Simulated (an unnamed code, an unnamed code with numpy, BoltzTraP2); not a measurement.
# CdS (Hawleyite): |S| of holes against n = N_ionised, fitted and tested on a withheld row

System: CdS (Hawleyite), 1 Cd and 1 S in the cell, space group F-43m. Cell as run: a = 4.125, b = 4.125, c = 4.125 Å, angles 60.0, 60.0, 60.0°, 2 atoms. From the study “What limits the mobility in CdS (Hawleyite)”.

Method: DFT PBEsol, scalar-relativistic, plane waves, PAW (unnamed code). Settings shared by all rows: cutoff 420 eV. The relaxation-time mobilities include in-scattering, computed again from the inputs after a first pass without it. The continuum model cannot tell whether a carrier traps itself on a few atoms, as holes do in many halides and oxides. Two models stand side by side: the polaron model dresses the carrier and counts polar modes alone, while the relaxation-time model keeps the bare mass and adds acoustic and impurity scattering, so their mobilities need not agree. Hellwarth's formula also reads low where kT is well under the phonon energy, by about 3kT/2ħω. These are closed-form models on parabolic, isotropic bands, good for trends.

Parabolic valleys; elastic rates added, polar scattering with in-scattering (Rode's ladder).

The table, with one value held back:

```csv
n = N_ionised (cm⁻³),|S| of holes (μV/K)
1.000e15,1154
1.000e16,956
1.000e17,?
1.000e18,575
1.000e19,393
1.000e20,201
```

Fit the rows given and predict the |S| of holes at n = N_ionised = 1.000e17 cm⁻³.

**Law.** For a non-degenerate semiconductor the Seebeck coefficient moves by (k/e) ln 10 = 198 μV/K for each decade of carriers, a straight line in log10 n. Only rows with |S| over 200 μV/K (a picked bound, near the onset of degeneracy) and past any maximum of |S| are used. In symbols, S = c0 + c1 log10 n, with |S| of holes in μV/K.

**Fit.** Least squares on 5 rows: the means are 17.6 for log10 n and 655.8 for the value; the sums about the means are Sxx = 17.2 and Sxy = -3267.4. So c1 = Sxy/Sxx = -189.97 and c0 = 655.8 − c1 × 17.6 = 3999.19.

```csv
n = N_ionised (cm⁻³),log10 n,computed,fit,computed − fit
1.000e15,15,1154,1149.6,4.4
1.000e16,16,956,959.7,-3.7
1.000e18,18,575,579.7,-4.7
1.000e19,19,393,389.8,3.2
1.000e20,20,201,199.8,1.2
```

The slope is -190 μV/K a decade, 96 % of the non-degenerate 198.

**Prediction.** At n = N_ionised = 1.000e17 cm⁻³, log10 n = 17, so the law predicts 769.7 μV/K. The computed value is 761 μV/K, 8.7 below the prediction (1.1 % of it). The row lies between fitted rows, so this is an interpolation. The miss is 2.4 times the rms residual of the fit, 3.7.

Wall times in the study that this comes from, which may hold more runs than are used here (PBEsol, CdS, 2 atoms), all on 4 threads of Arm Neoverse V2, shared host:

| program | run | k-mesh | cutoff | dense mesh | runs | wall time |
| --- | --- | --- | --- | --- | --- | --- |
| unnamed code | SCF | 6×6×6 | 420 eV | – | 1 | 0.49 s |
| unnamed code | SCF | 8×8×8 | 420 eV | – | 1 | 0.84 s |
| unnamed code | SCF, dense-mesh levels and bands, from a saved state | 8×8×8 | 420 eV | 20×20×20 | 1 | 5.2 s |
| unnamed code | SCF and states at listed k-points, from a saved state | 8×8×8 | 420 eV | – | 1 | 2.5 s |
| BoltzTraP2 | BoltzTraP2 interpolation and integration | – | – | 20×20×20 | 1 | 4.9 s |
| unnamed code | SCF and states at listed k-points | 6×6×6 | 420 eV | – | 4 | 0.75 to 1.1 s each |
| unnamed code | relaxation of atoms and states at listed k-points | 6×6×6 | 420 eV | – | 2 | 3 to 3.1 s each |
| unnamed code | DFPT phonons | 8×8×8 | 420 eV | – | 1 | 19 s |

[Launcher and loader lines and one remark on files are left out of these logs.]

[Logs are printed without paths, hosts, clocks, repeated set-up lines and the standing remarks that a program may print on its own settings, such as how far it seeks lower states.]

[Hosts, paths, dates, database ids (printed as entryN), source tags and the programs' standing remarks are cut or masked in the printed files.]
